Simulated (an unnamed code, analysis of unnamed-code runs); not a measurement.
## CdWO4 (hole on O): energy with the carrier kept on the first site against fraction of the hop, fitted and tested on a withheld row

System: CdWO4 (hole on O), 12 Cd, 12 W and 48 O in the cell. Cell as run: a = 11.633, b = 7.740, c = 10.116 Å, angles 89.2, 91.0, 99.9°, 72 atoms. From the study “Moving an added hole between O sites in CdWO4 (P2/c)”.

Method: energies of the points on the straight line between the two relaxed structures, PBEsol+U (O p 6.0 eV); PAW set soft_1 (analysis of the unnamed code runs 0.2.0). Settings shared by all rows: cutoff 420 eV, 1×1×1 k-mesh, smearing width 0.01 eV. The cell carries charge +1 in a uniform background. The top lies between computed points: the barrier is read where straight lines through the two branches cross, near a fraction of 0.51. A straight line need not be the lowest path, so the true barrier at this U can be lower, or higher if the ends can still break their symmetry. Limits: sampling at the zone centre alone can move energies of charged and open-shell states by tenths of an eV or more in cells of this size; the images are only 7.7 Å apart; gap and trapping depend on the U chosen (O p 6.0 eV); spin–orbit coupling, which can matter with heavy atoms, is left out.

Atoms on the straight line between the two relaxed structures; the second site's minimum lies at -0.042 eV.

Computed values, one withheld:

```
fraction of the hop  energy with the carrier kept on the first site (eV)
                  0                                               0.0000
              0.125                                               0.0341
               0.25                                               0.1342
              0.375                                               0.2975
                0.5                                               0.5208
              0.625                                                    ?
```

Q: What energy with the carrier kept on the first site should the row at fraction of the hop = 0.625 hold? Fit a suitable law to the other rows.

**Law.** A carrier kept on its first site sees a nearly harmonic surface as the atoms move towards the structure of the second site, so its energy rises as λ x² from the minimum, with a cubic term for anharmonicity. In symbols, E = c2 x² + c3 x³, with energy with the carrier kept on the first site in eV.

**Fit.** Least squares on 4 rows gives c2 = 2.21217 and c3 = -0.257925.

```csv
fraction of the hop,computed,fit,computed − fit
0.125,0.0341,0.03406,0.00004
0.25,0.1342,0.13423,-0.00003
0.375,0.2975,0.29748,0.00002
0.5,0.5208,0.52080,0.00000
```

Carried on to x = 1 the fit gives c2 + c3 = 1.95 eV, an estimate of the reorganisation energy beyond the rows computed; at x = 1/2 it gives 0.521 eV.

**Prediction.** At fraction of the hop = 0.625 the law predicts 0.80116 eV. The computed value is 0.7984 eV, 0.00276 below the prediction (0.3 % of it). The row lies beyond the fitted rows, so this is an extrapolation. The miss is 110 times the rms residual of the fit, 0.00003.

Measured cost of this study's runs, whether or not they are used above (unnamed code, CdWO4, 72 atoms, k-mesh 1×1×1, cutoff 420 eV), all on 8 threads of AMD EPYC 7B13 (Zen 3), shared host:

| run | level | charge | runs | wall time |
| --- | --- | --- | --- | --- |
| relaxation of atoms | PBEsol+U | 0 | 1 | 37 s |
| relaxation of atoms | PBEsol+U, spin-polarised | +1 | 2 | 1.8 to 2.6 min each |
| SCF, from a saved state | PBEsol+U, spin-polarised | +1 | 10 | 18 to 26 s each |
| SCF | PBEsol+U, spin-polarised | +1 | 1 | 30 s |

Each time is that of one step. Some steps read the files of earlier runs, which need not all be listed here.

[Logs are printed without paths, hosts, clocks, repeated set-up lines and the standing remarks that a program may print on its own settings, such as how far it seeks lower states.]

[Hosts, paths, dates, database ids (printed as entryN), source tags and the programs' standing remarks are cut or masked in the printed files.]
